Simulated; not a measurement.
**V_N-V_Al in AlN (F-43m), charge −1**

Aim: the structure, spin and electronic states of V_N-V_Al in AlN (F-43m) with charge −1. The model is a cell of 54 host atoms with 1 N and 1 Al taken out.

Calculated with an electronic-structure code; plane-wave PAW DFT, r2SCAN and PBEsol; relaxation and single points of a defect supercell at fixed charge in a uniform background.

This is a report of a sequence of runs, with most program output left out.

### 1. The starting structure

The cell holds 52 atoms: 26 Al and 26 N. Cell: a = 9.270 Å, b = 9.270 Å, c = 9.270 Å, α = 60.0°, β = 60.0°, γ = 60.0°. It derives from AlN (space group F-43m). Nearest the centre at fractional (0.375, 0.375, 0.542): N12 at 2.38 Å, N24 at 2.38 Å, Al31 at 2.38 Å, Al43 at 2.38 Å, Al27 at 2.38 Å, N28 at 2.38 Å, N10 at 3.23 Å, N16 at 3.23 Å. The cell carries charge −1.

Coordinates:

```xyz
52
Lattice="0.0000 6.5546 6.5546 6.5546 0.0000 6.5546 6.5546 6.5546 0.0000" Properties=species:S:1:pos:R:3 pbc="T T T"
Al    0.0000    0.0000    0.0000
N     1.0924    1.0924    1.0924
Al    2.1849    2.1849    0.0000
N     3.2773    3.2773    1.0924
Al    4.3698    4.3698    0.0000
N     5.4622    5.4622    1.0924
Al    2.1849    0.0000    2.1849
N     3.2773    1.0924    3.2773
Al    4.3698    2.1849    2.1849
N     5.4622    3.2773    3.2773
Al    6.5546    4.3698    2.1849
N     7.6471    5.4622    3.2773
Al    4.3698    0.0000    4.3698
N     5.4622    1.0924    5.4622
Al    6.5546    2.1849    4.3698
N     7.6471    3.2773    5.4622
Al    8.7395    4.3698    4.3698
N     9.8320    5.4622    5.4622
Al    0.0000    2.1849    2.1849
N     1.0924    3.2773    3.2773
Al    2.1849    4.3698    2.1849
N     3.2773    5.4622    3.2773
Al    4.3698    6.5546    2.1849
N     5.4622    7.6471    3.2773
Al    2.1849    2.1849    4.3698
N     3.2773    3.2773    5.4622
Al    4.3698    4.3698    4.3698
N     7.6471    7.6471    5.4622
Al    4.3698    2.1849    6.5546
N     5.4622    3.2773    7.6471
Al    6.5546    4.3698    6.5546
N     7.6471    5.4622    7.6471
Al    8.7395    6.5546    6.5546
N     9.8320    7.6471    7.6471
Al    0.0000    4.3698    4.3698
N     1.0924    5.4622    5.4622
Al    2.1849    6.5546    4.3698
N     3.2773    7.6471    5.4622
Al    4.3698    8.7395    4.3698
N     5.4622    9.8320    5.4622
Al    2.1849    4.3698    6.5546
N     3.2773    5.4622    7.6471
Al    4.3698    6.5546    6.5546
N     5.4622    7.6471    7.6471
Al    6.5546    8.7395    6.5546
N     7.6471    9.8320    7.6471
Al    4.3698    4.3698    8.7395
N     5.4622    5.4622    9.8320
Al    6.5546    6.5546    8.7395
N     7.6471    7.6471    9.8320
Al    8.7395    8.7395    8.7395
N     9.8320    9.8320    9.8320
```

The host's dielectric constants go in as inputs: 4.64 for the electrons alone, 8.52 with the ions, computed on the host (DFPT, PBEsol, on the r2SCAN cell), and a cell off the functional's own equilibrium shifts the ionic part.

The cell's shortest repeat is 9.3 Å.

Spin is on, and the cell's moment is fixed at 1 μB.

### 2. Geometry, r2SCAN

Each atom starts 0.05 Å or so off its site in a random direction: a symmetric start keeps its symmetry, and would miss off-centre moves and Jahn–Teller distortions. Forces are taken at one point at (¼, ¼, ¼). The cell holds 1 electron more than the neutral one, with a uniform background that keeps it neutral on the whole. The electron count is odd, so at least one spin is unpaired; this run locks the moment at 1 μB.

qm1_M1.relax/input.yaml reads:

```yaml
crystal:
  lattice:
    - [0.0, 6.55463774, 6.55463774]
    - [6.55463774, 0.0, 6.55463774]
    - [6.55463774, 6.55463774, 0.0]
  atoms:
    - { symbol: Al, position: [0.0, 0.0, 0.0] }
    - { symbol: "N", position: [0.08333333, 0.08333333, 0.08333333] }
    - { symbol: Al, position: [0.0, 0.0, 0.33333333] }
    - { symbol: "N", position: [0.08333333, 0.08333333, 0.41666667] }
    - { symbol: Al, position: [0.0, 0.0, 0.66666667] }
    - { symbol: "N", position: [0.08333333, 0.08333333, 0.75] }
    - { symbol: Al, position: [0.0, 0.33333333, 0.0] }
    - { symbol: "N", position: [0.08333333, 0.41666667, 0.08333333] }
    - { symbol: Al, position: [0.0, 0.33333333, 0.33333333] }
    - { symbol: "N", position: [0.08333333, 0.41666667, 0.41666667] }
    - { symbol: Al, position: [0.0, 0.33333333, 0.66666667] }
    - { symbol: "N", position: [0.08333333, 0.41666667, 0.75] }
    - { symbol: Al, position: [0.0, 0.66666667, 0.0] }
    - { symbol: "N", position: [0.08333333, 0.75, 0.08333333] }
    - { symbol: Al, position: [0.0, 0.66666667, 0.33333333] }
    - { symbol: "N", position: [0.08333333, 0.75, 0.41666667] }
    - { symbol: Al, position: [0.0, 0.66666667, 0.66666667] }
    - { symbol: "N", position: [0.08333333, 0.75, 0.75] }
    - { symbol: Al, position: [0.33333333, 0.0, 0.0] }
    - { symbol: "N", position: [0.41666667, 0.08333333, 0.08333333] }
    - { symbol: Al, position: [0.33333333, 0.0, 0.33333333] }
    - { symbol: "N", position: [0.41666667, 0.08333333, 0.41666667] }
    - { symbol: Al, position: [0.33333333, 0.0, 0.66666667] }
    - { symbol: "N", position: [0.41666667, 0.08333333, 0.75] }
    - { symbol: Al, position: [0.33333333, 0.33333333, 0.0] }
    - { symbol: "N", position: [0.41666667, 0.41666667, 0.08333333] }
    - { symbol: Al, position: [0.33333333, 0.33333333, 0.33333333] }
    - { symbol: "N", position: [0.41666667, 0.41666667, 0.75] }
    - { symbol: Al, position: [0.33333333, 0.66666667, 0.0] }
    - { symbol: "N", position: [0.41666667, 0.75, 0.08333333] }
    - { symbol: Al, position: [0.33333333, 0.66666667, 0.33333333] }
    - { symbol: "N", position: [0.41666667, 0.75, 0.41666667] }
    - { symbol: Al, position: [0.33333333, 0.66666667, 0.66666667] }
    - { symbol: "N", position: [0.41666667, 0.75, 0.75] }
    - { symbol: Al, position: [0.66666667, 0.0, 0.0] }
    - { symbol: "N", position: [0.75, 0.08333333, 0.08333333] }
    - { symbol: Al, position: [0.66666667, 0.0, 0.33333333] }
    - { symbol: "N", position: [0.75, 0.08333333, 0.41666667] }
    - { symbol: Al, position: [0.66666667, 0.0, 0.66666667] }
    - { symbol: "N", position: [0.75, 0.08333333, 0.75] }
    - { symbol: Al, position: [0.66666667, 0.33333333, 0.0] }
    - { symbol: "N", position: [0.75, 0.41666667, 0.08333333] }
    - { symbol: Al, position: [0.66666667, 0.33333333, 0.33333333] }
    - { symbol: "N", position: [0.75, 0.41666667, 0.41666667] }
    - { symbol: Al, position: [0.66666667, 0.33333333, 0.66666667] }
    - { symbol: "N", position: [0.75, 0.41666667, 0.75] }
    - { symbol: Al, position: [0.66666667, 0.66666667, 0.0] }
    - { symbol: "N", position: [0.75, 0.75, 0.08333333] }
    - { symbol: Al, position: [0.66666667, 0.66666667, 0.33333333] }
    - { symbol: "N", position: [0.75, 0.75, 0.41666667] }
    - { symbol: Al, position: [0.66666667, 0.66666667, 0.66666667] }
    - { symbol: "N", position: [0.75, 0.75, 0.75] }
  host:
    repeats: [3, 3, 3]
    atoms:
      - { symbol: Al, position: [0.0, 0.0, 0.0] }
      - { symbol: "N", position: [0.25, 0.25, 0.25] }
total_charge: -1
basis:
  ecutwfc: 500
  xc_grid: 2
hamiltonian:
  xc: r2scan
kpoints:
  mp_grid: { grid: [1, 1, 1], shift: [0.25, 0.25, 0.25] }
magnetization:
  spin_polarized: true
  initial_magnetization: 1
  spin_locking: { lock_magnetization: hard }
scf:
  occupations: { method: fixed }
  max_iter: 60
output:
  forces: true
  charged_corrections:
    epsilon: 4.64
    static_epsilon: 8.52
    defect_position: [0.375, 0.375, 0.541667]
relax:
  f_tol: 0.02
  max_steps: 80
  random_displacement: { amplitude: 0.05, seed: 3563 }
checkpoint:
  write: "../qm1_M1.relax.run"
  compress: false
  write_wavefunctions: true
  write_every: 100000
```

On the command line:

```sh
dft run input.yaml --threads 4 --pin off --max-ram 7536MiB --backend cpu --events-out ev --progress --plain --runs-dir out
```

The job ended after 2.1 min (4 threads of Arm Neoverse V1, shared host; peak memory 1.8 GiB; 8.1 min of CPU time).

Relaxation path:

```csv
step,energy less that of the first step (eV),largest force component (eV/Å)
1,0.0000,2.8155
2,-1.8066,1.4039
3,-2.3672,0.4390
4,-2.2652,1.0479
5,-2.3902,0.0163
```

Relaxation step 4 was tried and not accepted.

The atoms that moved most (Å, from the sites as typed, ahead of the random displacement, the mean shift of all atoms taken out):

| atom | dx | dy | dz | length |
| --- | --- | --- | --- | --- |
| N24 | -0.122 | 0.125 | -0.130 | 0.218 |
| N12 | 0.095 | -0.102 | -0.109 | 0.177 |
| N28 | 0.088 | 0.096 | 0.089 | 0.158 |
| Al33 | -0.035 | 0.027 | -0.036 | 0.057 |
| Al31 | -0.041 | 0.027 | -0.021 | 0.054 |
| Al43 | 0.025 | -0.042 | -0.010 | 0.050 |
| Al45 | 0.028 | -0.029 | -0.027 | 0.048 |
| Al27 | 0.022 | 0.014 | 0.038 | 0.046 |

The largest force component ends at 0.0163 eV/Å, within the tolerance of 0.02 eV/Å. The energy fell by 2.39 eV, counted from the randomly displaced start.

Neighbours of the ideal centre at the end:

```
atom  distance (Å)
Al31         2.340
Al27         2.344
Al43         2.345
 N28         2.532
 N12         2.548
 N24         2.583
Al33         3.193
Al17         3.200
Al45         3.200
 N38         3.207
 N22         3.209
Al39         3.214
 N10         3.218
 N16         3.219
 N44         3.223
 N32         3.224
```

### 3. Single point on the relaxed structure

Defect states can disperse in a cell of this size, so the energy is taken again at a 2×2×2 shifted mesh, on the relaxed structure. This run also reports how far each state near the gap is spread, and the spin density at the nuclei.

The sampling is now a 2×2×2 shifted mesh.

qm1_M1.point/input.yaml reads:

```yaml
crystal:
  checkpoint: "../qm1_M1.relax.run"
  host: checkpoint
total_charge: -1
basis:
  ecutwfc: 500
  xc_grid: 2
hamiltonian:
  xc: r2scan
kpoints:
  mp_grid: { grid: [2, 2, 2], shift: [0.5, 0.5, 0.5] }
magnetization:
  spin_polarized: true
  initial_magnetization: 1
  spin_locking: { lock_magnetization: hard }
scf:
  occupations: { method: fermi_dirac, width: 0.01 }
  max_iter: 60
output:
  forces: true
  eigenvalues: true
  charged_corrections:
    epsilon: 4.64
    static_epsilon: 8.52
    defect_position: [0.375, 0.375, 0.541667]
  eigenstates: { localisation: true }
  populations: true
  efg: {}
checkpoint:
  read: "../qm1_M1.relax.run"
  write: "../qm1_M1.point.run"
  compress: false
  write_wavefunctions: false
  write_every: 100000
```

It took 2.1 min on 4 threads; peak memory 2.9 GiB.

Under r2SCAN at a 2×2×2 shifted mesh the largest force component on this structure is 0.29 eV/Å, so it isn't at rest in these settings.

States next to the filling edge at the first k-point, on the run's own zero (eigenstates.tsv). The participation number counts the atoms that a state is spread over, of 52; bands count from 0.

```
spin  band  energy (eV)  occupation  participation  largest share on  share
down    98        6.029        1.00           15.5               N12   0.17
down    99        6.107        1.00           22.7               N28   0.12
down   100        6.151        1.00           14.2               N28   0.19
down   101        6.432        1.00            6.9               N28   0.27
down   102        7.032        1.00           10.7              Al31   0.16
down   103        7.677        1.00            4.5               N28   0.42
down   104        8.052        0.00            3.6               N24   0.42
down   105       10.849        0.00           16.1              Al31   0.13
down   106       11.212        0.00           17.7              Al27   0.14
down   107       11.420        0.00           47.0               Al3   0.04
down   108       11.620        0.00           43.7              Al27   0.05
  up    99        5.976        1.00           15.4               N12   0.15
  up   100        6.092        1.00           18.0               N28   0.16
  up   101        6.108        1.00           20.8               N28   0.13
  up   102        6.760        1.00            9.1               N28   0.25
  up   103        6.991        1.00            6.2               N12   0.37
  up   104        7.295        1.00            6.3               N28   0.35
  up   105       10.836        0.00           15.8              Al27   0.13
  up   106       11.186        0.00           16.7              Al27   0.14
  up   107       11.407        0.00           47.0               Al3   0.04
  up   108       11.603        0.00           44.2              Al27   0.04
  up   109       11.632        0.00           39.9              Al43   0.06
```

Under r2SCAN at the first k-point of a 2×2×2 shifted mesh, the highest filled state is spin down, spread over 5 of 52 atoms, and the lowest empty one, 0.37 eV above it, is spin down, spread over 4 of 52 atoms.

Valence electrons by atom (Löwdin), nearest atoms first, with the excess over far atoms of the same element, which can also hold differences between inequivalent host sites (the log counts sites from 0):

```csv
atom,distance from the centre (Å),electrons,excess
Al31,2.34,2.128,0.247
Al27,2.34,2.115,0.233
Al43,2.34,2.125,0.243
N28,2.53,6.067,-0.002
N12,2.55,6.007,-0.062
N24,2.58,5.903,-0.166
Al33,3.19,1.891,0.009
Al17,3.20,1.892,0.010
```

The largest moments in the atoms' spheres: N24 0.35, N12 0.18, N28 0.09, N52 0.05, N34 0.03, N46 0.02 μB.

Contact couplings A = (2/3) μ0 ge μB gN μN ρs / (2S h), for each element's most abundant magnetic isotope:

```csv
atom,isotope,distance from the centre (Å),contact spin density (e/Å³),A (MHz)
N24,14N,2.58,0.559,26.8
Al39,27Al,3.21,-0.137,-23.6
Al23,27Al,3.23,-0.125,-21.5
Al19,27Al,3.91,-0.122,-21.1
N12,14N,2.55,0.305,14.6
Al17,27Al,3.20,-0.0722,-12.5
Al11,27Al,3.22,-0.0685,-11.8
Al7,27Al,3.88,-0.0647,-11.2
Al27,27Al,2.34,0.0428,7.4
N28,14N,2.53,0.132,6.3
```

### 4. Single point on the relaxed structure, PBEsol

PBEsol on the same structure is run to see how far the result rests on the functional, though not on the errors that semilocal functionals share.

qm1_M1.pbesol/input.yaml, as its differences from qm1_M1.point/input.yaml of step 3:

```diff
@@ -5,6 +5,6 @@
 basis:
-  ecutwfc: 500
+  ecutwfc: 420
   xc_grid: 2
 hamiltonian:
-  xc: r2scan
+  xc: pbesol
 kpoints:
@@ -25,8 +25,4 @@
     defect_position: [0.375, 0.375, 0.541667]
-  eigenstates: { localisation: true }
-  populations: true
-  efg: {}
 checkpoint:
-  read: "../qm1_M1.relax.run"
-  write: "../qm1_M1.point.run"
+  write: "../qm1_M1.pbesol.run"
   compress: false
```

Elapsed: 60 s, on 4 threads; peak memory 2.1 GiB.

Under PBEsol at a 2×2×2 shifted mesh the largest force component on this structure is 0.39 eV/Å, so it isn't at rest in these settings. Filled and empty levels lie 0.06 eV apart.

The largest moments in the atoms' spheres: N24 0.28, N12 0.19, N28 0.09, N52 0.05, N34 0.03, N46 0.02 μB.

From the caveats of place-levels on the r2SCAN run of this state at a 2×2×2 shifted mesh, each cut to its opening words:

- charge −1 (1 μB): it parts from the run at its places by a charge that spreads by about 1.8 Å along one vector (1.3 Å or more is wide), by its potential at epsilon 4.64, taken [...]
- charge −1 (1 μB): the host's ions (past the first shell or, of a walk that freed a part, those that it held) aren't shown at rest: they stand up to 0.060 Å off their sites, 0.81 [...]
- charge −1 (1 μB): the far atoms show a dipole or second moment of the defect's charge, for which the correction takes or leaves out 0.406 eV: further moments aren't read, and [...]
- charge −1 (1 μB): its displacements don't fall off away from the defect: farther atoms stand 0.012 Å off the host's places
- charge −1 (1 μB): flagged: stability check not made

### 5. Summary of results

```yaml
charge: −1
total_moment: 1.00 μB, locked in the input
energy_gained_in_the_first_finished_relaxation_of_this_state_as_set_up: 2.39 eV, from the randomly displaced start
largest_displacement_from_the_ideal_sites_r2scan: 0.22 Å
atoms_nearest_to_the_centre_r2scan: Al 2.34, Al 2.34, Al 2.34, N 2.53, N 2.55, N 2.58 Å
correction_by_place_levels_image_charge_and_alignment_r2scan: 0.80 eV
highest_filled_state_at_the_first_k_point: spin down, spread over 5 of 52 atoms
lowest_empty_state_at_the_first_k_point: 0.37 eV above it, spin down, spread over 4 of 52 atoms
largest_moment_in_an_atom_s_sphere: 0.35 μB on N24
largest_moment_in_an_atom_s_sphere: 0.28 μB on N24
```

At charge −1 the cell relaxes by 2.39 eV from its start (a figure that depends in part on that start) in its first finished relaxation; after the last one (r2SCAN) atoms stand up to 0.22 Å from the ideal sites; at the first k-point the highest filled state is spread over 5 of 52 atoms and the lowest empty one lies 0.37 eV above it. place-levels (r2SCAN) holds charge −1 at 1 μB, and puts (0/−1) at 1.87 eV and (−1/−2) at 2.45 eV above the valence top, with a gap of 3.93 eV. The energy fell by 2.390 eV from the randomly displaced start; against the sites as typed, N24 ends farthest off, by 0.22 Å, once the mean shift is taken out. Under r2SCAN at a 2×2×2 shifted mesh the largest force component on this structure is 0.29 eV/Å, so it isn't at rest in these settings. Against a neutral run at the same places, place-levels reads the difference in charge as wide (1.80 Å where it is widest against the cell, wide from 1.31 Å); the carrier so read can be that of either run. Limits: r2SCAN makes the gap too small and tends to spread out bound carriers; force components of up to 0.29 eV/Å remain in a run at the final settings.

[Logs are printed without paths, hosts, clocks, repeated set-up lines and the standing remarks that a program may print on its own settings, such as how far it seeks lower states.]

[Hosts, paths, dates, database ids (printed as entryN), source tags and the programs' standing remarks are cut or masked in the printed files.]

[A defect's name tells the site on which it was built; relaxed atoms can leave that site.]

[For some hosts the program warned that the k-mesh of the response run may be too coarse for force constants and the static dielectric constant; such warnings are not shown here.]
